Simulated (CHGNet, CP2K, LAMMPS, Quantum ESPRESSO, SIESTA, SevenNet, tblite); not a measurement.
# Pressure against volume in glassy B2O3 (85 atoms), CP2K double zeta, PBE

Density of this cell: 1.80 g/cm³. The cell holds 85 atoms: 34 B and 51 O. Cell: a = 10.297 Å, b = 10.297 Å, c = 10.297 Å, α = 90.0°, β = 90.0°, γ = 90.0°. 85 atoms (34 B, 51 O) placed at random at 1.8 g/cm³, melted at 3000 K for 20 ps at fixed volume with the Buckingham and Coulomb pair potential of Guillot and Sator (Geochim. Cosmochim. Acta 71, 1249 (2007)) with the boron terms of Wang et al. (J. Non-Cryst. Solids 498, 294 (2018)). Quenched from 3000 K to 300 K at 10 K/ps and fixed volume, held 5 ps. Then the atoms were relaxed with SevenNet 0 in the fixed cell.

Calculated with CP2K 2026.2: PBE; DZVP-MOLOPT-SR, GTH-PBE potentials, 600 Ry; k-points Γ. The unchanged cell has V0 = 12.845 Å³ an atom and P0 = -3.905 GPa. It is scaled evenly, and SevenNet 0 relaxes the atoms at each volume before the single point.

| volume (Å³/atom) | pressure (GPa) |
| --- | --- |
| 12.074 | -0.834 |
| 12.459 | ? |
| 13.230 | -5.623 |
| 13.615 | -7.219 |

**Question.** Fit a second-order expansion in ln V to the rows given and interpolate to the withheld row.

Worked fit:

To second order in u = ln(V/V0), P = P0 − B u + ½ B B′ u², with B the bulk modulus at V0 and B′ its pressure derivative. So v = (P − P0)/u is a line in u, with intercept −B and slope ½ B B′.

```
         u   v (GPa)
-0.0618754  -49.6239
 0.0295588  -58.1485
 0.0582689  -56.8845
```

With n = 3: mean u = 0.00865077, mean v = -54.8857, Σ(u − ū)² = 0.0078730, Σ(u − ū)(v − v̄) = -0.53849. Slope b = -0.53849 / 0.0078730 = -68.397; intercept a = v̄ − b ū = -54.294.

So B = 54.3 GPa and B′ = 2b/B = -2.5. At the withheld volume u = -0.03046, v = a + b u = -52.21 GPa, and P = P0 + u v.

Prediction at 12.459: -2.314 GPa. The run gave -2.227 GPa, so the fit is low by 0.087 GPa (3.9 % of the value).

B′ = -2.5 rests on three points. Among the rows given, the largest miss of the fit is at 13.615, by 0.081 GPa (1.3 % of the range of the table).

Limits: Static cells at zero temperature, with the cell shape held. The atoms follow SevenNet 0, not this level's own minimum.

Wall times in the study that this comes from, which may hold more runs than are used here (B2O3, 85 atoms), on shared hosts:

| program | run | level | k-mesh | basis | hardware | runs | wall time |
| --- | --- | --- | --- | --- | --- | --- | --- |
| CP2K | single point | PBE | 1×1×1 | DZVP-MOLOPT-SR-GTH | 4 MPI ranks of Arm Neoverse V2 | 5 | 45 to 52 s each |

[Logs are printed without paths, hosts, clocks, repeated set-up lines and the standing remarks that a program may print on its own settings, such as how far it seeks lower states.]

[Hosts, paths, dates, database ids (printed as entryN), source tags and the programs' standing remarks are cut or masked in the printed files.]

[This study's Quantum ESPRESSO runs used version 7.5.]
